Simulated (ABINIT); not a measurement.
# A GW chain in ABINIT: WO3 (Pm-3m)

Wanted: ground state, empty states, screening and self-energy for WO3 (Pm-3m).

Program: ABINIT 10.8.3. Level of theory: LDA and many-body steps on it, plane waves. Results are calculated unless marked as measured.

Most raw output is cut from this account.

### Step 1. Starting point

The structure is cubic, space group Pm-3m (No. 221). The conventional cell has a = 3.806 Å, b = 3.806 Å, c = 3.806 Å, α = 90.00°, β = 90.00°, γ = 90.00°. Nearest to W lie 6 O at 1.90 Å. Nearest to O lie 2 W at 1.90 Å. Farther neighbours and most contacts between anions are not listed.

The cell and positions are those that the Materials Project relaxed with its own functionals (PBE, PBE+U or r2SCAN), kept fixed. Spin-orbit coupling is left out unless a step names it.

### Step 2. Ground state

This step: ABINIT 10.8.3; DFT, LDA, plane waves, norm-conserving pseudopotentials.

The ground-state density comes first.

run.abi reads:

```
acell 3*1.0 Angstrom
rprim 
  3.806204750000 0.000000000000 0.000000000000
  0.000000000000 3.806204750000 0.000000000000
  0.000000000000 0.000000000000 3.806204750000
ntypat 2
znucl 74 8
natom 4
typat 1 2 2 2
xred 
  0.000000000000 0.000000000000 0.000000000000
  0.000000000000 0.000000000000 0.500000000000
  0.000000000000 0.500000000000 0.000000000000
  0.500000000000 0.000000000000 0.000000000000
pp_dirpath "pseudos"
pseudos "W.upf, O.upf"
ecut 36
ngkpt 6 6 6
nshiftk 1
shiftk 0 0 0
kptopt 1
chksymbreak 0
nband 22
occopt 1
tolvrs 1e-10
nstep 60
prtwf 0
optforces 0
optstress 0
indata_prefix "in"
outdata_prefix "out"
tmpdata_prefix "tmp"
```

Started as:

```bash
$ OMP_NUM_THREADS=1 mpirun -n 8 abinit run.abi > log
```

Run time: 21 s. Hardware: 8 MPI ranks of Arm Neoverse N1, shared host; peak memory 0.56 GiB; 2.7 min of CPU time.

Numbers from this step:

- total energy: -3415.7347 eV
- gap: 0.5374 eV
- k of the valence top: 0.5, 0.5, 0.5
- k of the conduction bottom: 0, 0, 0
- least direct gap: 1.602 eV

The gap is indirect, with the least direct gap 1.06 eV higher.

### Step 3. Bands along the symmetry lines

The cheap functional maps the bands first; the places of the edges decide which points the dearer methods must see.

run.abi reads:

```
acell 3*1.0 Angstrom
rprim 
  3.806204750000 0.000000000000 0.000000000000
  0.000000000000 3.806204750000 0.000000000000
  0.000000000000 0.000000000000 3.806204750000
ntypat 2
znucl 74 8
natom 4
typat 1 2 2 2
xred 
  0.000000000000 0.000000000000 0.000000000000
  0.000000000000 0.000000000000 0.500000000000
  0.000000000000 0.500000000000 0.000000000000
  0.500000000000 0.000000000000 0.000000000000
pp_dirpath "pseudos"
pseudos "W.upf, O.upf"
ecut 36
iscf -2
irdden 1
kptopt 0
nkpt 50
kpt 
  0.00000000 0.00000000 0.00000000
  0.00000000 0.06250000 0.00000000
  0.00000000 0.12500000 0.00000000
  0.00000000 0.18750000 0.00000000
  0.00000000 0.25000000 0.00000000
  0.00000000 0.31250000 0.00000000
  0.00000000 0.37500000 0.00000000
  0.00000000 0.43750000 0.00000000
  0.00000000 0.50000000 0.00000000
  0.06250000 0.50000000 0.00000000
  0.12500000 0.50000000 0.00000000
  0.18750000 0.50000000 0.00000000
  0.25000000 0.50000000 0.00000000
  0.31250000 0.50000000 0.00000000
  0.37500000 0.50000000 0.00000000
  0.43750000 0.50000000 0.00000000
  0.50000000 0.50000000 0.00000000
  0.43750000 0.43750000 0.00000000
  0.37500000 0.37500000 0.00000000
  0.31250000 0.31250000 0.00000000
  0.25000000 0.25000000 0.00000000
  0.18750000 0.18750000 0.00000000
  0.12500000 0.12500000 0.00000000
  0.06250000 0.06250000 0.00000000
  0.00000000 0.00000000 0.00000000
  0.06250000 0.06250000 0.06250000
  0.12500000 0.12500000 0.12500000
  0.18750000 0.18750000 0.18750000
  0.25000000 0.25000000 0.25000000
  0.31250000 0.31250000 0.31250000
  0.37500000 0.37500000 0.37500000
  0.43750000 0.43750000 0.43750000
  0.50000000 0.50000000 0.50000000
  0.43750000 0.50000000 0.43750000
  0.37500000 0.50000000 0.37500000
  0.31250000 0.50000000 0.31250000
  0.25000000 0.50000000 0.25000000
  0.18750000 0.50000000 0.18750000
  0.12500000 0.50000000 0.12500000
  0.06250000 0.50000000 0.06250000
  0.00000000 0.50000000 0.00000000
  0.50000000 0.50000000 0.50000000
  0.50000000 0.50000000 0.43750000
  0.50000000 0.50000000 0.37500000
  0.50000000 0.50000000 0.31250000
  0.50000000 0.50000000 0.25000000
  0.50000000 0.50000000 0.18750000
  0.50000000 0.50000000 0.12500000
  0.50000000 0.50000000 0.06250000
  0.50000000 0.50000000 0.00000000
istwfk *1
nband 23
nbdbuf 2
tolwfr 1e-08
nstep 40
prtwf 0
prtvol 0
indata_prefix "in"
outdata_prefix "out"
tmpdata_prefix "tmp"
```

Elapsed: 27 s, on 8 MPI ranks; peak memory 0.54 GiB; 3.5 min of CPU time.

Numbers from this step:

```yaml
gap: 0.5374 eV
k_of_the_valence_top: 0.5, 0.5, 0.5
k_of_the_conduction_bottom: 0, 0, 0
least_direct_gap: 1.602 eV
```

The gap is 0.537 eV, as in the run before at this level.

The electronic bands at the labelled points (eV, zero at the top of the highest filled band):

```tsv
point	band 13	band 14	band 15	band 16	band 17	band 18	band 19	band 20
Γ	-1.18	-1.06	-1.06	-1.06	0.54	0.54	0.54	5.64
halfway	-2.09	-1.33	-1.09	-1.09	0.57	2.57	2.57	5.65
X	-2.49	-1.48	-1.08	-1.08	0.59	4.06	4.06	5.66
halfway	-2.06	-2.01	-1.68	-0.59	2.59	4.07	4.58	6.79
M	-2.26	-1.93	-1.93	-0.01	4.08	4.08	5.44	7.10
halfway	-1.96	-1.76	-1.70	-0.75	2.49	2.66	3.43	6.60
Γ	-1.18	-1.06	-1.06	-1.06	0.54	0.54	0.54	5.64
halfway	-3.99	-0.92	-0.92	-0.62	3.25	3.54	3.54	8.88
R	-5.44	0.00	0.00	0.00	5.46	5.46	5.46	8.74
halfway	-3.99	-0.81	-0.80	-0.47	3.45	4.52	4.68	9.26
X	-2.49	-1.48	-1.08	-1.08	0.59	4.06	4.06	5.66
jump to R	-5.44	0.00	0.00	0.00	5.46	5.46	5.46	8.74
halfway	-4.76	-0.62	-0.62	-0.01	4.61	4.61	5.45	9.43
M	-2.26	-1.93	-1.93	-0.01	4.08	4.08	5.44	7.10
```

### Step 4. Empty states on the mesh, 4×4×4 mesh, 56 bands

The sums over transitions need many empty states on a uniform mesh; this step solves for them.

run.abi reads:

```
acell 3*1.0 Angstrom
rprim 
  3.806204750000 0.000000000000 0.000000000000
  0.000000000000 3.806204750000 0.000000000000
  0.000000000000 0.000000000000 3.806204750000
ntypat 2
znucl 74 8
natom 4
typat 1 2 2 2
xred 
  0.000000000000 0.000000000000 0.000000000000
  0.000000000000 0.000000000000 0.500000000000
  0.000000000000 0.500000000000 0.000000000000
  0.500000000000 0.000000000000 0.000000000000
pp_dirpath "pseudos"
pseudos "W.upf, O.upf"
ecut 36
ngkpt 4 4 4
nshiftk 1
shiftk 0 0 0
kptopt 1
chksymbreak 0
iscf -2
irdden 1
istwfk *1
nband 56
nbdbuf 4
tolwfr 1e-09
nstep 60
prtvol 0
indata_prefix "in"
outdata_prefix "out"
tmpdata_prefix "tmp"
```

Run time: 20 s. Hardware: 8 MPI ranks; peak memory 0.5 GiB; 2.6 min of CPU time.

Numbers from this step:

```
gap                                                           : 0.5374 eV
k of the valence top                                          : 0.5, 0.5, 0.5
k of the conduction bottom                                    : 0, 0, 0
least direct gap                                              : 1.602 eV
k points computed                                             : 10
lowest point of the top converged band, above the valence top : 36.93 eV
```

On this mesh the gap is 0.537 eV.

### Step 5. Screening, 4×4×4 mesh, 52 bands, screening to 106.1 eV

The RPA dielectric matrix is built and inverted for each q.

This step: RPA screening on LDA, plane waves, norm-conserving pseudopotentials.

Edit run.abi of step 4 so:

```diff
@@ -22,10 +22,11 @@
 chksymbreak 0
-iscf -2
-irdden 1
 istwfk *1
-nband 56
-nbdbuf 4
-tolwfr 1e-09
-nstep 60
-prtvol 0
+occopt 1
+irdwfk 1
+optdriver 3
+nband 52
+ecuteps 3.9
+inclvkb 2
+awtr 1
+symchi 1
 indata_prefix "in"
```

Elapsed: 18 s, on 8 MPI ranks; peak memory 1.4 GiB.

Numbers from this step:

| Property | Result |
| --- | --- |
| ε∞ with local fields, on this mesh, along the program's q direction | 16.55 |
| the same without local fields | 17.23 |
| plasma frequency | 28.29 eV |
| plane waves in the screening matrix | 147 |

Local fields lower ε∞ by 4 %. On a Γ-centred mesh this coarse the value itself is usually too large, while a short band sum pulls it down.

### Step 6. Self-energy, 4×4×4 mesh, 52 bands, screening to 106.1 eV

The self-energy is evaluated for the states that the input lists, and the levels follow from it, in one-shot runs by the linearised quasiparticle equation.

This step: G0W0 on LDA, plane waves, norm-conserving pseudopotentials.

Edit run.abi of step 5 so:

```diff
@@ -25,8 +25,17 @@
 irdwfk 1
-optdriver 3
+optdriver 4
 nband 52
+gwcalctyp 0
+ecutsigx 36
+symsigma 1
+nkptgw 2
+kptgw 
+  0.5000000000 0.5000000000 0.5000000000
+  0.0000000000 0.0000000000 0.0000000000
+bdgw 
+  14 19
+  14 19
 ecuteps 3.9
-inclvkb 2
-awtr 1
-symchi 1
+irdscr 1
+ppmodel 1
 indata_prefix "in"
```

Elapsed: 5.7 s, on 8 MPI ranks; peak memory 0.7 GiB; 45 s of CPU time.

Numbers from this step:

- G0W0 gap on the points computed: 1.622 eV
- starting gap on the mesh: 0.5374 eV
- k of the valence top: 0.5, 0.5, 0.5
- k of the conduction bottom: 0, 0, 0
- Z at the valence top: 0.745
- Z at the conduction bottom: 0.806
- least direct G0W0 gap on the computed points: 2.765 eV

The gap on the mesh goes from 0.54 eV to 1.62 eV, a correction of +1.08 eV.

Limits: finite bands, cutoff and mesh; no spin-orbit coupling; coarse k mesh. v1 is the top filled band, c1 the lowest empty one. Levels before and after the correction, in eV, zero at the valence-band top of each column:

```tsv
	conduction bottom	valence top
Kohn-Sham	0.54	0.00
G0W0	1.62	0.00
```

```tsv
	level	energy (eV)
Kohn-Sham	(0.5 0.5 0.5) v3-v1	0.000
Kohn-Sham	(0.5 0.5 0.5) c1-c3	5.462
Kohn-Sham	Γ v3-v1	-1.065
Kohn-Sham	Γ c1-c3	0.537
G0W0	(0.5 0.5 0.5) v3-v1	0.000
G0W0	(0.5 0.5 0.5) c1-c3	6.837
G0W0	Γ v3-v1	-1.143
G0W0	Γ c1-c3	1.622
```

### Step 7. Where the time went

Times are wall times on 8 MPI ranks of Arm Neoverse N1, shared host, good to a factor of about two.

```tsv
step	time	share	memory (GiB)
ground state	21 s	23 %	0.56
bands along the symmetry lines	27 s	29 %	0.54
empty states on the mesh	20 s	22 %	0.5
screening	18 s	20 %	1.4
self-energy	5.7 s	6 %	0.7
```

### Step 8. Results

- LDA gap: 0.54 eV, indirect
- G0W0 gap on the mesh: 1.62 eV
- GW settings: 4×4×4 mesh, 52 bands, screening to 106.1 eV, Godby-Needs plasmon pole
- known limits: not at the basis limit; no spin-orbit coupling; coarse k mesh

What this shows: G0W0 moves the gap on the mesh from 0.54 eV to 1.62 eV (+1.08 eV), with Z of 0.74 and 0.81 at the edges. Local fields lower the RPA ε∞ on this mesh from 17.23 to 16.55; a Γ-centred mesh this coarse tends to raise both, most where the direct gap is narrow, while a short band sum lowers them. Only 2 of the mesh's irreducible points were corrected, so a valley elsewhere could overtake. Bands and cutoff are finite, so the gap is not at the basis limit. The miss can reach some tenths of an eV and take either sign; the mesh is an error of its own. In the G0W0 run levels were corrected at 2 k points alone, so a gap called «on the mesh» is the least over those, and an edge elsewhere would be missed. The 4×4×4 mesh is coarse for this cell, which bears on the long-range parts of exchange and screening. The many-body steps are scalar-relativistic: spin-orbit coupling is not in them.

[Paths, hosts, dates, memory and timing lines, banners, echoed tables and standing remarks are left out of the program output.]

[Logs are printed without paths, hosts, clocks, repeated set-up lines and the standing remarks that a program may print on its own settings, such as how far it seeks lower states.]

[Runs of the session that timed out or met a known fault of the program may be left out.]

[Hosts, paths, dates, database ids (printed as entryN), source tags and the programs' standing remarks are cut or masked in the printed files.]

[G0W0 gaps are taken among the corrected bands and points alone; a level outside them can change the order at an edge.]

[Where the unnamed code stands beside ABINIT at settings called matched, ABINIT's density can come from a denser mesh and the files from another edition; pairs whose starting gaps differed by over 0.03 eV were left out, so agreement reads better than it is.]
